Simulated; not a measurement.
# Optical response of a layer of ZnBr2 (model structure)

Aim: how much light one layer of ZnBr2 (model structure) absorbs, and at which energies. The cell was made here by substitution or stacking, whether or not such a phase is known.

Main program and level: unnamed code; DFT, PBE, plane-wave PAW, default files, scalar-relativistic, independent-particle optical response without local fields.

### 1. Starting point

The cell holds 3 atoms: 2 Br and 1 Zn. Cell: a = 3.718 Å, b = 3.718 Å, c = 29.575 Å, α = 90.0°, β = 90.0°, γ = 60.0°. All Mn replaced by Zn in a single layer of MnBr2. Vacuum lies along c. The height across the vacuum is the one that the program set for its solve, not the one typed.

### 2. Relaxation

The structure was built or cut out here, so it is relaxed before any spectrum is computed.

This step: DFT, PBE, plane-wave PAW, default files, scalar-relativistic, relaxation.

The input, input.yaml:

```yaml
crystal:
  lattice:
    - [3.71808924, 0.0, 0.0]
    - [1.85904461, 3.21995973, 0.0]
    - [0.0, 0.0, 19.00877751]
  atoms:
    - { symbol: Br, position: [0.66666667, 0.66666667, 0.42405312] }
    - { symbol: Br, position: [0.33333333, 0.33333333, 0.57594688] }
    - { symbol: Zn, position: [0.0, 0.0, 0.5] }
  periodic: [true, true, false]
kpoints:
  mp_grid: { grid: [7, 7, 1] }
scf:
  occupations: { method: fermi_dirac, width: 0.05 }
hamiltonian:
  xc: pbe
  pseudopotentials: { kind: paw }
output:
  forces: true
  stress: true
relax:
  f_tol: 0.02
  max_steps: 50
  cell: {}
```

Launch:

```
$ dft run input.yaml --threads 4 --pin off --max-ram 8192MiB --backend cpu --events-out ev --progress --plain --runs-dir out
```

Numbers of over 12 decimals in the logs are rounded to 6 here.

What it wrote:

```text
Warning: crystal.periodic: the lattice vector that does not repeat stood 0.000° off the slab's normal, 19.009 Å along it as the deck builds it. The run solves the slab on a vector along the normal, 29.575 Å long, with every atom where it was (on the deck's vector they left 16.12 Å outside them, and the widest stretch free of ions among them is 1.44 Å). A fractional position that the run reports is one of the run's ce [...]
crystal.periodic: the lattice vector that does not repeat stood 0.000° off the slab's normal, 19.009 Å along it as the deck builds it. The run solves the slab on a vector along the normal, 29.575 Å long, with every atom where it was (on the deck's vector they left 16.12 Å outside them, and the widest stretch free of ions among them is 1.44 Å). A fractional position that the run reports is one of the run's cell, which [...]
Engine: dft, x86_64-unknown-linux-gnu
Pseudopotentials: kind: paw
Pseudopotential: Br, paw, valence charge 7, recommended cutoff 420 eV (normal), Br.paw
Pseudopotential: Zn, paw, valence charge 12, recommended cutoff 420 eV (normal), Zn.paw
Functional definition: PBE
  parameter kappa = 0.804
  parameter beta = 0.066725
  exchange = pbe_x(kappa = kappa, mu = beta*pi^2/3)
  correlation = pbe_c(beta = beta)
Crystal: 3 atoms, lattice volume = 354.070 Å³
Basis set: ecut = 420 eV, 6927 PW (Γ), exchange–correlation on 50×50×400 points (8 copies of the dense FFT grid, shifted against one another)
Bands: 17, of which v1, the nominal top of the filled ones, is band 13 counted from 1 (12 counted from 0)
Symmetry: 12 space group operations
Space group: P-3m1 (ITA 164), of the structure as read, at distance tolerance 7.1e-5 Å
k-points: 8 of 49
Non-local potential: Br, projectors of the file, l = 0: 2, l = 1: 2, l = 2: 2
Non-local potential: Zn, projectors of the file, l = 0: 2, l = 1: 2, l = 2: 3, l = 3: 1
PAW form: soft (Blöchl's): semilocal exchange-correlation on the pseudo side does not see the compensation charge
PAW one-centre angular grid: Br, 110 points (default); XC on 64 Gauss nodes
PAW one-centre angular grid: Zn, 590 points (default); XC on 64 Gauss nodes
Initial density: superposition of atomic densities (neutral atoms: chi_scale 0, normalization atom), corrected by the library's trained network
Initial wavefunctions: pseudopotential atomic-orbital guess
Functional: x = pbe(κ = 0.804, μ = 0.219515), c = pbe(β = 0.066725)
SCF iter   1: F=—  HF=-8887.793437 eV  |F-HF|=—  |Δ(HF+E_count)|=         —  Δρ=5.54e-4  dr2=1.63e-3  ethr=1.77e-3  ⟨swp⟩=15.6  Hψ=1388  notcnv=0
preconditioner: auto → none  [insulator: Δε(μ)=3.706 eV  Ē_g=11.674 eV  σ=0.050 eV  W_gap=1.00  n_scr=16 (ndim 8)  ℏωp=10.1 eV  f_vac=0.770  D(μ)=0.00/eV (n_scr^D=0)  ε∞_Penn≈1.7]
SCF iter   2: F=—  HF=-8887.796552 eV  |F-HF|=—  |Δ(HF+E_count)|=   3.12e-3  Δρ=4.05e-4  dr2=1.87e-3  ethr=6.29e-6  ⟨swp⟩=3.5  Hψ=475  notcnv=0
SCF iter   3: F=—  HF=-8887.796208 eV  |F-HF|=—  |Δ(HF+E_count)|=   3.44e-4  Δρ=1.80e-4  dr2=8.67e-5  ethr=6.29e-6  ⟨swp⟩=2.5  Hψ=217  notcnv=0
SCF iter   4: F=—  HF=-8887.796466 eV  |F-HF|=—  |Δ(HF+E_count)|=   2.58e-4  Δρ=7.16e-5  dr2=5.44e-5  ethr=3.34e-7  ⟨swp⟩=3.4  Hψ=364  notcnv=0
SCF iter   5: F=—  HF=-8887.796453 eV  |F-HF|=—  |Δ(HF+E_count)|=   1.37e-5  Δρ=3.23e-5  dr2=5.03e-6  ethr=2.09e-7  ⟨swp⟩=2.8  Hψ=249  notcnv=0
SCF iter   6: F=—  HF=-8887.796452 eV  |F-HF|=—  |Δ(HF+E_count)|=   9.23e-7  Δρ=7.78e-6  dr2=5.34e-7  ethr=1.93e-8  ⟨swp⟩=3.0  Hψ=290  notcnv=0
SCF iter   7: F=-8887.796452 eV  HF=-8887.796452 eV  |F-HF|=5.64e-8  |Δ(HF+E_count)|=   1.65e-7  Δρ=3.41e-6  dr2=8.94e-8  ethr=3.85e-10  ⟨swp⟩=4.9  Hψ=790  notcnv=0
SCF 1 converged in 7 iterations: F = -8887.796452 eV  dr2 = 8.94e-8
  greatest PAW one-centre occupation: 0.990 electrons in one spin orbital (limit 2), on the Zn atom at site 2 (counted from 0), in its partial waves of l = 2
relax step   1: F+E_penalty+E_count = -8887.79645192 eV  Δ(F+E_penalty+E_count) = +0.000e0 eV  max|allowed force component| = 5.005e-1 eV/Å  Δτ_max = 0.0000 Å  P = +2.147 N/m  Ω = 354.070 Å³  fix = [c, alpha, beta]  reactions: c +0.000 N/m  (7 SCF iters, dr2 threshold 1.00e-7 eV, accepted)
Crystal: 3 atoms, lattice volume = 358.962 Å³
Basis set: ecut = 420 eV, 7047 PW (Γ), exchange–correlation on 50×50×400 points (8 copies of the dense FFT grid, shifted against one another)
Initial density: handed on by an earlier stage of this run
Initial wavefunctions: those handed on with the density
iter 1 solved again at ethr=5.24e-5 eV; its pass at ethr=3.10e-3 eV (dr2=1.36e-2 eV) is discarded
SCF iter   1: F=—  HF=-8887.834858 eV  |F-HF|=—  |Δ(HF+E_count)|=         —  Δρ=1.44e-3  dr2=1.20e-2  ethr=5.24e-5  ⟨swp⟩=2.5  Hψ=1154  notcnv=0
preconditioner: auto → none  [insulator: Δε(μ)=3.478 eV  Ē_g=11.397 eV  σ=0.050 eV  W_gap=1.00  n_scr=16 (ndim 8)  ℏωp=10.0 eV  f_vac=0.763  D(μ)=0.00/eV (n_scr^D=0)  ε∞_Penn≈1.8]
SCF iter   2: F=—  HF=-8887.832647 eV  |F-HF|=—  |Δ(HF+E_count)|=   2.21e-3  Δρ=7.11e-4  dr2=3.57e-3  ethr=4.62e-5  ⟨swp⟩=2.5  Hψ=229  notcnv=0
SCF iter   3: F=—  HF=-8887.831906 eV  |F-HF|=—  |Δ(HF+E_count)|=   7.41e-4  Δρ=3.68e-4  dr2=5.18e-4  ethr=1.37e-5  ⟨swp⟩=2.1  Hψ=212  notcnv=0
SCF iter   4: F=—  HF=-8887.831884 eV  |F-HF|=—  |Δ(HF+E_count)|=   2.20e-5  Δρ=1.33e-4  dr2=5.88e-5  ethr=1.99e-6  ⟨swp⟩=2.6  Hψ=218  notcnv=0
SCF iter   5: F=—  HF=-8887.831862 eV  |F-HF|=—  |Δ(HF+E_count)|=   2.11e-5  Δρ=3.35e-5  dr2=3.59e-6  ethr=2.26e-7  ⟨swp⟩=2.4  Hψ=211  notcnv=0
SCF iter   6: F=-8887.831862 eV  HF=-8887.831862 eV  |F-HF|=4.69e-8  |Δ(HF+E_count)|=   4.16e-7  Δρ=4.13e-6  dr2=7.09e-8  ethr=1.15e-9  ⟨swp⟩=5.8  Hψ=869  notcnv=0
SCF 2 converged in 6 iterations: F = -8887.831862 eV  dr2 = 7.09e-8
  greatest PAW one-centre occupation: 0.989 electrons in one spin orbital (limit 2), on the Zn atom at site 2 (counted from 0), in its partial waves of l = 2
relax step   2: F+E_penalty+E_count = -8887.83186201 eV  Δ(F+E_penalty+E_count) = -3.541e-2 eV  max|allowed force component| = 2.263e-1 eV/Å  Δτ_max = 0.0945 Å  P = +0.387 N/m  Ω = 358.962 Å³  energy of the carried Pulay correction = -2.996e-4 eV  fix = [c, alpha, beta]  reactions: c +0.000 N/m  (6 SCF iters, dr2 threshold 3.00e-7 eV, accepted)
Crystal: 3 atoms, lattice volume = 364.745 Å³
Basis set: ecut = 420 eV, 7155 PW (Γ), exchange–correlation on 50×50×400 points (8 copies of the dense FFT grid, shifted against one another)
iter 1 solved again at ethr=7.47e-6 eV; its pass at ethr=3.10e-3 eV (dr2=1.94e-3 eV) is discarded
SCF iter   1: F=—  HF=-8887.846880 eV  |F-HF|=—  |Δ(HF+E_count)|=         —  Δρ=6.76e-4  dr2=2.21e-3  ethr=7.47e-6  ⟨swp⟩=3.9  Hψ=1205  notcnv=0
preconditioner: auto → none  [insulator: Δε(μ)=3.517 eV  Ē_g=11.460 eV  σ=0.050 eV  W_gap=1.00  n_scr=16 (ndim 8)  ℏωp=9.9 eV  f_vac=0.767  D(μ)=0.00/eV (n_scr^D=0)  ε∞_Penn≈1.7]
SCF iter   2: F=—  HF=-8887.846359 eV  |F-HF|=—  |Δ(HF+E_count)|=   5.22e-4  Δρ=2.91e-4  dr2=4.89e-4  ethr=7.47e-6  ⟨swp⟩=2.0  Hψ=186  notcnv=0
SCF iter   3: F=—  HF=-8887.846272 eV  |F-HF|=—  |Δ(HF+E_count)|=   8.70e-5  Δρ=1.49e-4  dr2=1.48e-4  ethr=1.88e-6  ⟨swp⟩=3.8  Hψ=282  notcnv=0
SCF iter   4: F=—  HF=-8887.846221 eV  |F-HF|=—  |Δ(HF+E_count)|=   5.13e-5  Δρ=5.63e-5  dr2=6.51e-6  ethr=5.67e-7  ⟨swp⟩=2.0  Hψ=224  notcnv=0
SCF iter   5: F=—  HF=-8887.846219 eV  |F-HF|=—  |Δ(HF+E_count)|=   1.86e-6  Δρ=2.42e-5  dr2=1.07e-6  ethr=2.50e-8  ⟨swp⟩=3.1  Hψ=284  notcnv=0
SCF iter   6: F=-8887.846219 eV  HF=-8887.846219 eV  |F-HF|=1.04e-8  |Δ(HF+E_count)|=   6.75e-8  Δρ=4.40e-6  dr2=3.79e-8  ethr=1.15e-9  ⟨swp⟩=6.8  Hψ=680  notcnv=0
SCF 3 converged in 6 iterations: F = -8887.846219 eV  dr2 = 3.79e-8
relax step   3: F+E_penalty+E_count = -8887.84621887 eV  Δ(F+E_penalty+E_count) = -1.436e-2 eV  max|allowed force component| = 3.092e-2 eV/Å  Δτ_max = 0.0413 Å  P = +0.286 N/m  Ω = 364.745 Å³  energy of the carried Pulay correction = -6.486e-4 eV  fix = [c, alpha, beta]  reactions: c +0.000 N/m  (6 SCF iters, dr2 threshold 3.00e-7 eV, accepted)
[...]
relax step   4: F+E_penalty+E_count = -8887.84776922 eV  Δ(F+E_penalty+E_count) = -1.550e-3 eV  max|allowed force component| = 1.003e-2 eV/Å  Δτ_max = 0.0135 Å  P = +0.084 N/m  Ω = 368.601 Å³  energy of the carried Pulay correction = -8.782e-4 eV  fix = [c, alpha, beta]  reactions: c +0.000 N/m  (5 SCF iters, dr2 threshold 1.23e-7 eV, accepted)
[...]
relax step   5: F+E_penalty+E_count = -8887.84780107 eV  Δ(F+E_penalty+E_count) = -3.185e-5 eV  max|allowed force component| = 6.423e-4 eV/Å  Δτ_max = 0.0000 Å  P = +0.007 N/m  Ω = 369.459 Å³  energy of the carried Pulay correction = -9.289e-4 eV  fix = [c, alpha, beta]  reactions: c +0.000 N/m  (5 SCF iters, dr2 threshold 1.06e-8 eV, accepted)
Basis set: ecut = 420 eV, 7263 PW (Γ), exchange–correlation on 54×54×400 points (8 copies of the dense FFT grid, shifted against one another)
Initial wavefunctions: pseudopotential atomic-orbital guess (no wavefunctions were taken with the density)
iter 1 solved again at ethr=3.63e-6 eV; its pass at ethr=3.10e-3 eV (dr2=9.44e-4 eV) is discarded
SCF iter   1: F=—  HF=-8887.844912 eV  |F-HF|=—  |Δ(HF+E_count)|=         —  Δρ=1.42e-4  dr2=2.01e-6  ethr=3.63e-6  ⟨swp⟩=4.5  Hψ=1808  notcnv=0
eigensolver tolerance schedule: the retry pair's looser diagonalisation over-reported the residual by 469.81 of it (diagonalisation noise at 1.23 of the residual, at the tolerance the schedule requests for it); recorded, not acted on — ethr = c·dr2/N_el stays at c = 1.0e-1
preconditioner: auto → none  [insulator: Δε(μ)=3.512 eV  Ē_g=11.436 eV  σ=0.050 eV  W_gap=1.00  n_scr=16 (ndim 8)  ℏωp=9.9 eV  f_vac=0.767  D(μ)=0.00/eV (n_scr^D=0)  ε∞_Penn≈1.7]
SCF iter   2: F=—  HF=-8887.847365 eV  |F-HF|=—  |Δ(HF+E_count)|=   2.45e-3  Δρ=7.67e-5  dr2=2.13e-6  ethr=7.71e-9  ⟨swp⟩=4.1  Hψ=413  notcnv=0
SCF iter   3: F=—  HF=-8887.848320 eV  |F-HF|=—  |Δ(HF+E_count)|=   9.55e-4  Δρ=2.85e-5  dr2=3.47e-7  ethr=7.71e-9  ⟨swp⟩=2.1  Hψ=237  notcnv=0
SCF iter   4: F=—  HF=-8887.848603 eV  |F-HF|=—  |Δ(HF+E_count)|=   2.83e-4  Δρ=4.21e-6  dr2=5.14e-8  ethr=1.33e-9  ⟨swp⟩=2.9  Hψ=294  notcnv=0
SCF iter   5: F=—  HF=-8887.848613 eV  |F-HF|=—  |Δ(HF+E_count)|=   9.68e-6  Δρ=1.92e-6  dr2=1.63e-9  ethr=1.98e-10  ⟨swp⟩=3.1  Hψ=255  notcnv=0
SCF iter   6: F=—  HF=-8887.848618 eV  |F-HF|=—  |Δ(HF+E_count)|=   4.91e-6  Δρ=5.01e-7  dr2=1.32e-10  ethr=6.28e-12  ⟨swp⟩=2.6  Hψ=249  notcnv=0
SCF iter   7: F=-8887.848619 eV  HF=-8887.848619 eV  |F-HF|=7.91e-8  |Δ(HF+E_count)|=   7.72e-7  Δρ=9.98e-8  dr2=8.76e-12  ethr=1.00e-12  ⟨swp⟩=7.6  Hψ=1046  notcnv=0
SCF 6 converged in 7 iterations: F = -8887.848619 eV  dr2 = 8.76e-12
relax step   6: F+E_penalty+E_count = -8887.84861864 eV  Δ(F+E_penalty+E_count) = -8.176e-4 eV  max|allowed force component| = 1.031e-3 eV/Å  Δτ_max = 0.0000 Å  P = +0.000 N/m  Ω = 369.459 Å³  fix = [c, alpha, beta]  reactions: c +0.000 N/m  stress off target by 4.27e-4 N/m on what of the cell is left free  SCF on the basis re-selected at this cell (its energy is not comparable with the rows above)  (7 SCF iters)
basis re-selected at this cell: Δ(F+E_penalty+E_count) = -8.176e-4 eV, ΔP = -0.006 N/m vs the last step (what re-selecting the basis moved, of the pressure what is left beyond the Pulay correction that the steps carried, after the strain that the cell walked since its last selection, with what the two solves' SCF thresholds leave and, on support functions, any second-order correction that the steps lacked; it is no measure of the basis error at this ecutwfc). The dense FFT grid was sized anew with the basis: this SCF ran on 27×27×200 points, the steps before it on 25×25×200, so part of this shift can come from that change (see relax.cell in the input reference). [rest of the remark cut]
SCF converged after 7 iterations
Free energy (F): -8887.848619 eV
Harris-Foulkes:  -8887.848619 eV  (|F-HF|=7.91e-8)
Internal energy: -8887.848619 eV  (E = F + TS)
E sigma→0 (E₀):  -8887.848619 eV
Fermi energy:    -5.295621 eV
--- Per-component energies (eV) ---
  E_band       = -310.096692
  E_kinetic    = 396.107690
  E_local      = -31739.137749  (includes V_loc(G=0)·N_el)
  E_nonlocal   = 759.257060
  E_hartree    = 15479.069939
  E_xc         = -663.772948
  E_vxc        = -256.073967  (∫ρ·V_xc dr)
  E_paw        = -6326.061643  (= ΣΔE_a)
  E_vpaw       = -428.389263  (= ΣTr[D̂ρ^β])
  E_aug_tail   = -0.000355  (compensation charges beyond the density's cutoff)
  E_ewald      = 13206.689388
  E_smearing   = -0.000000  (= −TS)
  E_closure    = 0.000000  (closes the sum)
  Σ components = -8887.848619   (vs F -8887.848619, Δ=0.00e0)
--- Forces (eV/Å), atoms counted from 1 ---
  atom   1  Br    -0.00000000    -0.00000000     0.00103084
  atom   2  Br     0.00000000     0.00000000    -0.00103084
  atom   3  Zn     0.00000000     0.00000000     0.00000000
  max |Σ_I F_I| component: 4.63e-17 eV/Å
--- 2D stress c σ (N/m, compression-positive) ---
        0.000427      -0.000000       0.000000
       -0.000000       0.000427       0.000000
        0.000000       0.000000       0.000000
  P = ½ c Tr σ = 0.0004 N/m
--- Relaxed structure (5 steps of the walk, 5 accepted, 1 SCFs on fresh bases) ---
  F+E_penalty+E_count = -8887.84861864 eV   max|allowed force component| = 1.031e-3 eV/Å   (the final SCF, on the basis selected at the relaxed cell)
  cell:  # Å, volume = 369.4587 Å³
    - [3.798026, 5.897629855503849e-9, 0]
    - [1.899013, 3.289187, 0]
    - [0, 0, 29.574629]
  atoms:
    - { symbol: Br, position: [0.666667, 0.666667, 0.271209] }
    - { symbol: Br, position: [0.333333, 0.333333, 0.371530] }
    - { symbol: Zn, position: [0, 0, 0.321370] }
```

It took 7.6 s on 4 threads of Intel Xeon Platinum 8488C (Sapphire Rapids), shared host; peak memory 0.67 GiB.

With the open boundary the program solves in a cell lengthened to 29.6 Å along the normal; volumes below are of that cell.

Relaxation path:

```tsv
step	energy less that of the first step (eV)	largest force component (eV/Å)	volume (Å³)
1	0.0000	0.5005	354.07
2	-0.0354	0.2263	358.96
3	-0.0498	0.0309	364.75
4	-0.0513	0.0100	368.60
5	-0.0513	0.0006	369.46
6*	-0.0522	0.0010	369.46
```

Relaxation steps marked * repeat the geometry before them on a plane-wave basis chosen anew for their cell, so energy and pressure can jump there.

Forces are held to the 12 operations that the run works with; a distortion that breaks them can't arise in this run.

```tsv
cell as run	before	after	change
a (Å)	3.718	3.798	+2.1 %
b (Å)	3.718	3.798	+2.1 %
```

The atoms that moved most (Å, along periodic axes as changes of fractional coordinates times the final cell, across vacuum about the mean position):

```tsv
atom	dx	dy	dz	length
Br2	0.000	0.000	0.040	0.040
Br1	0.000	0.000	-0.040	0.040
```

Final coordinates:

```cif
data_structure
_symmetry_space_group_name_H-M 'P 1'
_symmetry_Int_Tables_number 1
_cell_length_a 3.7980
_cell_length_b 3.7980
_cell_length_c 29.5746
_cell_angle_alpha 90.000
_cell_angle_beta 90.000
_cell_angle_gamma 60.000
_cell_volume 369.46
loop_
_atom_site_label
_atom_site_type_symbol
_atom_site_fract_x
_atom_site_fract_y
_atom_site_fract_z
_atom_site_occupancy
Br1 Br 0.66667 0.66667 0.27121 1
Br2 Br 0.33333 0.33333 0.37153 1
Zn3 Zn 0.00000 0.00000 0.32137 1
```

The relaxation ends with a largest force component of 0.0010 eV/Å.

[end of part 1 of 2]

[Logs are printed without paths, hosts, clocks, repeated set-up lines and the standing remarks that a program may print on its own settings, such as how far it seeks lower states.]

[Hosts, paths, dates, database ids (printed as entryN), source tags and the programs' standing remarks are cut or masked in the printed files.]
